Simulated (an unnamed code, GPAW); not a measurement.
**SiS2 (model structure) sheet: optical absorption**

A sheet has no bulk dielectric constant, so the results for SiS2 (model structure) are given per area. The structure is a model built here, which may or may not match a known phase. The cell is first relaxed with the unnamed code.

Method: DFT, LDA, plane-wave PAW (GPAW data sets), scalar-relativistic, RPA, optical limit, in GPAW 26.7.0.

## (1) Set-up

The cell holds 3 atoms: 2 S and 1 Si. Its edges and angles: a = 3.402 Å, b = 3.402 Å, c = 29.282 Å, α = 90.0°, β = 90.0°, γ = 90.0°. All Ge replaced by Si in a single layer of GeS2. Vacuum lies along c. The height across the vacuum is the one that the program set for its solve, not the one typed.

## (2) Relaxation

Spectra hang on bond lengths, so the cell is first brought to its minimum.

This step: DFT, LDA, plane-wave PAW, default files, scalar-relativistic, relaxation (unnamed code).

input.yaml reads:

```yaml
crystal:
  lattice:
    - [3.40175097, 0.0, 0.0]
    - [0.0, 3.40175097, 0.0]
    - [0.0, 0.0, 18.80997154]
  atoms:
    - { symbol: S, position: [0.0, 0.0, 0.57286028] }
    - { symbol: S, position: [0.5, 0.5, 0.42713972] }
    - { symbol: Si, position: [0.0, 0.5, 0.5] }
  periodic: [true, true, false]
kpoints:
  mp_grid: { grid: [7, 7, 1] }
scf:
  occupations: { method: fermi_dirac, width: 0.05 }
hamiltonian:
  xc: lda
output:
  forces: true
  stress: true
relax:
  f_tol: 0.02
  max_steps: 50
  cell: {}
```

On the command line:

```console
$ dft run input.yaml --threads 1 --pin off --max-ram 4096MiB --backend cpu --events-out ev --progress --plain --runs-dir out
```

Numbers of over 12 decimals in the logs are rounded to 6 here.

The log of the run:

```text
Warning: crystal.periodic: the lattice vector that does not repeat stood 0.000° off the slab's normal, 18.810 Å along it as the deck builds it. The run solves the slab on a vector along the normal, 29.282 Å long, with every atom where it was (on the deck's vector they left 16.07 Å outside them, and the widest stretch free of ions among them is 1.37 Å). A fractional position that the run reports is one of the run's ce [...]
crystal.periodic: the lattice vector that does not repeat stood 0.000° off the slab's normal, 18.810 Å along it as the deck builds it. The run solves the slab on a vector along the normal, 29.282 Å long, with every atom where it was (on the deck's vector they left 16.07 Å outside them, and the widest stretch free of ions among them is 1.37 Å). A fractional position that the run reports is one of the run's cell, which [...]
Engine: dft, aarch64-unknown-linux-gnu
Pseudopotentials: kind: paw
Pseudopotential: S, paw, valence charge 6, recommended cutoff 420 eV (normal), S.paw
Pseudopotential: Si, paw, valence charge 4, recommended cutoff 420 eV (normal), Si.paw
Functional definition: SPW92
  exchange = slater_x
  correlation = pw_c
Crystal: 3 atoms, lattice volume = 338.849 Å³
Basis set: ecut = 420 eV, 6613 PW (Γ)
Bands: 12, of which v1, the nominal top of the filled ones, is band 8 counted from 1 (7 counted from 0)
Symmetry: 8 space group operations
Space group: P-4m2 (ITA 115), of the structure as read, at distance tolerance 7.0e-5 Å
k-points: 10 of 49
Non-local potential: S, projectors of the file, l = 0: 2, l = 1: 2, l = 2: 2
Non-local potential: Si, projectors of the file, l = 0: 2, l = 1: 2, l = 2: 2
PAW form: soft (Blöchl's): semilocal exchange-correlation on the pseudo side does not see the compensation charge
PAW frozen core: S, regenerated for the run's functional, and the local potential with it (the file was generated under x = pbe(κ = 0.804, μ = 0.219515), c = pbe(β = 0.066725))
PAW frozen core: Si, regenerated for the run's functional, and the local potential with it (the file was generated under x = pbe(κ = 0.804, μ = 0.219515), c = pbe(β = 0.066725))
PAW one-centre angular grid: S, 110 points (default); XC on 64 Gauss nodes
PAW one-centre angular grid: Si, 110 points (default); XC on 64 Gauss nodes
Initial density: superposition of atomic densities (neutral atoms: chi_scale 0, normalization atom), corrected by the library's trained network
Initial wavefunctions: pseudopotential atomic-orbital guess
Functional: x = slater, c = lda
SCF iter   1: F=—  HF=-2349.311128 eV  |F-HF|=—  |Δ(HF+E_count)|=         —  Δρ=2.26e-3  dr2=1.43e-2  ethr=1.77e-3  ⟨swp⟩=12.0  Hψ=1353  notcnv=0
preconditioner: auto → none  [insulator: Δε(μ)=1.510 eV  Ē_g=10.049 eV  σ=0.050 eV  W_gap=1.00  n_scr=14 (ndim 8)  ℏωp=8.1 eV  f_vac=0.769  D(μ)=0.00/eV (n_scr^D=0)  ε∞_Penn≈1.6]
SCF iter   2: F=—  HF=-2349.307322 eV  |F-HF|=—  |Δ(HF+E_count)|=   3.81e-3  Δρ=1.03e-3  dr2=1.91e-3  ethr=8.96e-5  ⟨swp⟩=2.9  Hψ=323  notcnv=0
SCF iter   3: F=—  HF=-2349.307187 eV  |F-HF|=—  |Δ(HF+E_count)|=   1.35e-4  Δρ=3.42e-4  dr2=5.04e-4  ethr=1.20e-5  ⟨swp⟩=3.0  Hψ=245  notcnv=0
SCF iter   4: F=—  HF=-2349.307193 eV  |F-HF|=—  |Δ(HF+E_count)|=   6.25e-6  Δρ=1.05e-4  dr2=1.25e-4  ethr=3.15e-6  ⟨swp⟩=2.8  Hψ=218  notcnv=0
SCF iter   5: F=—  HF=-2349.307167 eV  |F-HF|=—  |Δ(HF+E_count)|=   2.56e-5  Δρ=3.10e-5  dr2=2.71e-6  ethr=7.84e-7  ⟨swp⟩=2.4  Hψ=188  notcnv=0
SCF iter   6: F=—  HF=-2349.307153 eV  |F-HF|=—  |Δ(HF+E_count)|=   1.43e-5  Δρ=4.95e-6  dr2=1.08e-7  ethr=1.70e-8  ⟨swp⟩=3.2  Hψ=264  notcnv=0
SCF iter   7: F=-2349.307153 eV  HF=-2349.307153 eV  |F-HF|=2.71e-10  |Δ(HF+E_count)|=   4.70e-9  Δρ=1.67e-6  dr2=7.11e-9  ethr=6.25e-10  ⟨swp⟩=6.3  Hψ=522  notcnv=0
SCF 1 converged in 7 iterations: F = -2349.307153 eV  dr2 = 7.11e-9
  greatest PAW one-centre occupation: 0.852 electrons in one spin orbital (limit 2), on the S atom at site 1 (counted from 0), in its partial waves of l = 0
relax step   1: F+E_penalty+E_count = -2349.30715295 eV  Δ(F+E_penalty+E_count) = +0.000e0 eV  max|allowed force component| = 6.641e-1 eV/Å  Δτ_max = 0.0000 Å  P = -2.943 N/m  Ω = 338.849 Å³  fix = [c, alpha, beta]  reactions: c +0.000 N/m  (7 SCF iters, dr2 threshold 1.00e-7 eV, accepted)
Crystal: 3 atoms, lattice volume = 329.139 Å³
Basis set: ecut = 420 eV, 6481 PW (Γ)
Initial density: handed on by an earlier stage of this run
Initial wavefunctions: those handed on with the density
iter 1 solved again at ethr=5.68e-5 eV; its pass at ethr=3.10e-3 eV (dr2=9.09e-3 eV) is discarded
SCF iter   1: F=—  HF=-2349.369358 eV  |F-HF|=—  |Δ(HF+E_count)|=         —  Δρ=1.19e-3  dr2=9.56e-3  ethr=5.68e-5  ⟨swp⟩=2.0  Hψ=1267  notcnv=0
preconditioner: auto → none  [insulator: Δε(μ)=1.555 eV  Ē_g=10.283 eV  σ=0.050 eV  W_gap=1.00  n_scr=14 (ndim 8)  ℏωp=8.2 eV  f_vac=0.767  D(μ)=0.00/eV (n_scr^D=0)  ε∞_Penn≈1.6]
SCF iter   2: F=—  HF=-2349.367051 eV  |F-HF|=—  |Δ(HF+E_count)|=   2.31e-3  Δρ=5.38e-4  dr2=3.23e-3  ethr=5.68e-5  ⟨swp⟩=2.9  Hψ=227  notcnv=0
SCF iter   3: F=—  HF=-2349.366277 eV  |F-HF|=—  |Δ(HF+E_count)|=   7.74e-4  Δρ=2.62e-4  dr2=2.58e-4  ethr=2.02e-5  ⟨swp⟩=2.3  Hψ=186  notcnv=0
SCF iter   4: F=—  HF=-2349.366183 eV  |F-HF|=—  |Δ(HF+E_count)|=   9.43e-5  Δρ=8.16e-5  dr2=1.43e-5  ethr=1.61e-6  ⟨swp⟩=3.3  Hψ=237  notcnv=0
SCF iter   5: F=—  HF=-2349.366180 eV  |F-HF|=—  |Δ(HF+E_count)|=   3.03e-6  Δρ=1.78e-5  dr2=6.45e-7  ethr=8.91e-8  ⟨swp⟩=2.6  Hψ=201  notcnv=0
SCF iter   6: F=-2349.366180 eV  HF=-2349.366180 eV  |F-HF|=4.24e-10  |Δ(HF+E_count)|=   1.00e-8  Δρ=2.50e-6  dr2=1.00e-8  ethr=1.87e-9  ⟨swp⟩=6.3  Hψ=556  notcnv=0
SCF 2 converged in 6 iterations: F = -2349.366180 eV  dr2 = 1.00e-8
relax step   2: F+E_penalty+E_count = -2349.36618010 eV  Δ(F+E_penalty+E_count) = -5.903e-2 eV  max|allowed force component| = 2.421e-1 eV/Å  Δτ_max = 0.0164 Å  P = -1.229 N/m  Ω = 329.139 Å³  energy of the carried Pulay correction = +2.320e-4 eV  fix = [c, alpha, beta]  reactions: c -0.000 N/m  (6 SCF iters, dr2 threshold 3.00e-7 eV, accepted)
Crystal: 3 atoms, lattice volume = 321.459 Å³
Basis set: ecut = 420 eV, 6369 PW (Γ)
iter 1 solved again at ethr=3.06e-5 eV; its pass at ethr=3.10e-3 eV (dr2=4.90e-3 eV) is discarded
SCF iter   1: F=—  HF=-2349.378010 eV  |F-HF|=—  |Δ(HF+E_count)|=         —  Δρ=8.75e-4  dr2=5.08e-3  ethr=3.06e-5  ⟨swp⟩=2.1  Hψ=1245  notcnv=0
preconditioner: auto → none  [insulator: Δε(μ)=1.543 eV  Ē_g=10.404 eV  σ=0.050 eV  W_gap=1.00  n_scr=14 (ndim 8)  ℏωp=8.3 eV  f_vac=0.767  D(μ)=0.00/eV (n_scr^D=0)  ε∞_Penn≈1.6]
SCF iter   2: F=—  HF=-2349.376748 eV  |F-HF|=—  |Δ(HF+E_count)|=   1.26e-3  Δρ=4.04e-4  dr2=1.72e-3  ethr=3.06e-5  ⟨swp⟩=2.2  Hψ=208  notcnv=0
SCF iter   3: F=—  HF=-2349.376338 eV  |F-HF|=—  |Δ(HF+E_count)|=   4.10e-4  Δρ=1.86e-4  dr2=1.43e-4  ethr=1.08e-5  ⟨swp⟩=2.5  Hψ=200  notcnv=0
SCF iter   4: F=—  HF=-2349.376278 eV  |F-HF|=—  |Δ(HF+E_count)|=   5.99e-5  Δρ=5.81e-5  dr2=7.73e-6  ethr=8.96e-7  ⟨swp⟩=2.9  Hψ=230  notcnv=0
SCF iter   5: F=—  HF=-2349.376276 eV  |F-HF|=—  |Δ(HF+E_count)|=   1.72e-6  Δρ=1.35e-5  dr2=3.69e-7  ethr=4.83e-8  ⟨swp⟩=2.6  Hψ=208  notcnv=0
SCF iter   6: F=-2349.376276 eV  HF=-2349.376276 eV  |F-HF|=3.24e-10  |Δ(HF+E_count)|=  6.42e-10  Δρ=1.86e-6  dr2=5.09e-9  ethr=1.87e-9  ⟨swp⟩=6.0  Hψ=547  notcnv=0
SCF 3 converged in 6 iterations: F = -2349.376276 eV  dr2 = 5.09e-9
  greatest PAW one-centre occupation: 0.853 electrons in one spin orbital (limit 2), on the S atom at site 1 (counted from 0), in its partial waves of l = 0
relax step   3: F+E_penalty+E_count = -2349.37627630 eV  Δ(F+E_penalty+E_count) = -1.010e-2 eV  max|allowed force component| = 7.742e-3 eV/Å  Δτ_max = 0.0051 Å  P = +0.197 N/m  Ω = 321.459 Å³  energy of the carried Pulay correction = +4.203e-4 eV  fix = [c, alpha, beta]  reactions: c +0.000 N/m  (6 SCF iters, dr2 threshold 3.00e-7 eV, accepted)
[...]
relax step   4: F+E_penalty+E_count = -2349.37646396 eV  Δ(F+E_penalty+E_count) = -1.877e-4 eV  max|allowed force component| = 1.523e-2 eV/Å  Δτ_max = 0.0026 Å  P = -0.018 N/m  Ω = 322.957 Å³  energy of the carried Pulay correction = +3.833e-4 eV  fix = [c, alpha, beta]  reactions: c -0.000 N/m  (5 SCF iters, dr2 threshold 5.97e-8 eV, accepted)
Initial wavefunctions: pseudopotential atomic-orbital guess (no wavefunctions were taken with the density)
iter 1 solved again at ethr=1.25e-6 eV; its pass at ethr=3.10e-3 eV (dr2=2.00e-4 eV) is discarded
SCF iter   1: F=—  HF=-2349.376167 eV  |F-HF|=—  |Δ(HF+E_count)|=         —  Δρ=1.53e-5  dr2=9.26e-8  ethr=1.25e-6  ⟨swp⟩=4.3  Hψ=1868  notcnv=0
eigensolver tolerance schedule: the retry pair's looser diagonalisation over-reported the residual by 2162.76 of it (diagonalisation noise at 6.92 of the residual, at the tolerance the schedule requests for it); recorded, not acted on — ethr = c·dr2/N_el stays at c = 1.0e-1
preconditioner: auto → none  [insulator: Δε(μ)=1.556 eV  Ē_g=10.383 eV  σ=0.050 eV  W_gap=1.00  n_scr=14 (ndim 8)  ℏωp=8.3 eV  f_vac=0.768  D(μ)=0.00/eV (n_scr^D=0)  ε∞_Penn≈1.6]
SCF iter   2: F=—  HF=-2349.376153 eV  |F-HF|=—  |Δ(HF+E_count)|=   1.37e-5  Δρ=8.04e-6  dr2=3.90e-8  ethr=5.79e-10  ⟨swp⟩=4.9  Hψ=383  notcnv=0
SCF iter   3: F=—  HF=-2349.376153 eV  |F-HF|=—  |Δ(HF+E_count)|=   3.36e-8  Δρ=3.44e-6  dr2=1.87e-8  ethr=2.44e-10  ⟨swp⟩=2.1  Hψ=176  notcnv=0
SCF iter   4: F=—  HF=-2349.376153 eV  |F-HF|=—  |Δ(HF+E_count)|=   3.87e-9  Δρ=4.00e-7  dr2=4.74e-10  ethr=1.17e-10  ⟨swp⟩=2.8  Hψ=221  notcnv=0
SCF iter   5: F=—  HF=-2349.376153 eV  |F-HF|=—  |Δ(HF+E_count)|=  6.41e-11  Δρ=1.30e-7  dr2=8.29e-11  ethr=2.96e-12  ⟨swp⟩=2.4  Hψ=213  notcnv=0
SCF iter   6: F=-2349.376153 eV  HF=-2349.376153 eV  |F-HF|=2.73e-12  |Δ(HF+E_count)|=  3.73e-11  Δρ=3.32e-8  dr2=4.05e-12  ethr=1.00e-12  ⟨swp⟩=9.0  Hψ=762  notcnv=0
SCF 5 converged in 6 iterations: F = -2349.376153 eV  dr2 = 4.05e-12
relax step   5: F+E_penalty+E_count = -2349.37615344 eV  Δ(F+E_penalty+E_count) = +3.105e-4 eV  max|allowed force component| = 1.527e-2 eV/Å  Δτ_max = 0.0000 Å  P = -0.021 N/m  Ω = 322.957 Å³  fix = [c, alpha, beta]  reactions: c -0.000 N/m  stress off target by 2.13e-2 N/m on what of the cell is left free  SCF on the basis re-selected at this cell (its energy is not comparable with the rows above)  (6 SCF iters)
basis re-selected at this cell: Δ(F+E_penalty+E_count) = +3.105e-4 eV, ΔP = -0.004 N/m vs the last step (what re-selecting the basis moved, of the pressure what is left beyond the Pulay correction that the steps carried, after the strain that the cell walked since its last selection, with what the two solves' SCF thresholds leave and, on support functions, any second-order correction that the steps lacked; it is no m [...]
SCF converged after 6 iterations
Free energy (F): -2349.376153 eV
Harris-Foulkes:  -2349.376153 eV  (|F-HF|=2.73e-12)
Internal energy: -2349.376153 eV  (E = F + TS)
E sigma→0 (E₀):  -2349.376153 eV
Entropy (-TS):   -0.000000 eV (-0.000 meV/atom)
Fermi energy:    -4.858008 eV
--- Per-component energies (eV) ---
  E_band       = -189.744078
  E_kinetic    = 258.263019
  E_local      = -12547.499436  (includes V_loc(G=0)·N_el)
  E_nonlocal   = 84.931576
  E_hartree    = 6125.994150
  E_xc         = -247.922869
  E_vxc        = -223.433604  (∫ρ·V_xc dr)
  E_paw        = -1623.812745  (= ΣΔE_a)
  E_vpaw       = -13.993934  (= ΣTr[D̂ρ^β])
  E_aug_tail   = 0.000008  (compensation charges beyond the density's cutoff)
  E_ewald      = 5600.279419
  E_core_change = 0.390726  (= ΣΔE_core)
  E_smearing   = -0.000000  (= −TS)
  E_closure    = -0.000000  (closes the sum)
  Σ components = -2349.376153   (vs F -2349.376153, Δ=0.00e0)
--- Forces (eV/Å), atoms counted from 1 ---
  atom   1  S      0.00000000     0.00000000     0.01526927
  atom   2  S     -0.00000000     0.00000000    -0.01526927
  atom   3  Si    -0.00000000     0.00000000     0.00000000
  max |Σ_I F_I| component: 6.62e-23 eV/Å
--- 2D stress c σ (N/m, compression-positive) ---
       -0.021293       0.000000       0.000000
        0.000000      -0.021293       0.000000
        0.000000       0.000000      -0.000000
  P = ½ c Tr σ = -0.0213 N/m
--- Relaxed structure (4 steps of the walk, 4 accepted, 1 SCFs on fresh bases) ---
  F+E_penalty+E_count = -2349.37615344 eV   max|allowed force component| = 1.527e-2 eV/Å   (the final SCF, on the basis selected at the relaxed cell)
  cell:  # Å, volume = 322.9574 Å³
    - [3.321026, 0, 0]
    - [0, 3.321026, 0.0]
    - [0, 0.0, 29.281999]
  atoms:
    - { symbol: S, position: [0, 0, 0.367166] }
    - { symbol: S, position: [0.5, 0.5, 0.275207] }
    - { symbol: Si, position: [0, 0.5, 0.321187] }
```

It took 13 s on 1 thread of Arm Neoverse V2, shared host; peak memory 0.36 GiB.

With the open boundary the program solves in a cell lengthened to 29.3 Å along the normal; volumes below are of that cell.

Step by step:

```
step  energy less that of the first step (eV)  largest force component (eV/Å)  volume (Å³)
   1                                   0.0000                          0.6641       338.85
   2                                  -0.0590                          0.2421       329.14
   3                                  -0.0691                          0.0077       321.46
   4                                  -0.0693                          0.0152       322.96
  5*                                  -0.0690                          0.0153       322.96
```

Relaxation steps marked * repeat the geometry before them on a plane-wave basis chosen anew for their cell, so energy and pressure can jump there.

The run keeps the 8 symmetry operations that it works with, so distortions that break them were not tested.

```
cell as run  before  after  change
      a (Å)   3.402  3.321  -2.4 %
      b (Å)   3.402  3.321  -2.4 %
```

The atoms that moved most (Å, along periodic axes as changes of fractional coordinates times the final cell, across vacuum about the mean position):

```
atom     dx     dy      dz  length
  S1  0.000  0.000  -0.024   0.024
  S2  0.000  0.000   0.024   0.024
```

The relaxed structure:

```xyz
3
Lattice="3.3210 0.0000 0.0000 0.0000 3.3210 0.0000 0.0000 0.0000 29.2820" Properties=species:S:1:pos:R:3
S     0.0000    0.0000   10.7514
S     1.6605    1.6605    8.0586
Si    0.0000    1.6605    9.4050
```

The relaxation ends with a largest force component of 0.015 eV/Å.

(Continued in part 2 of 2.)

[Machine, clock and banner lines and Python warnings are left out of the logs.]

[Logs are printed without paths, hosts, clocks, repeated set-up lines and the standing remarks that a program may print on its own settings, such as how far it seeks lower states.]

[Hosts, paths, dates, database ids (printed as entryN), source tags and the programs' standing remarks are cut or masked in the printed files.]
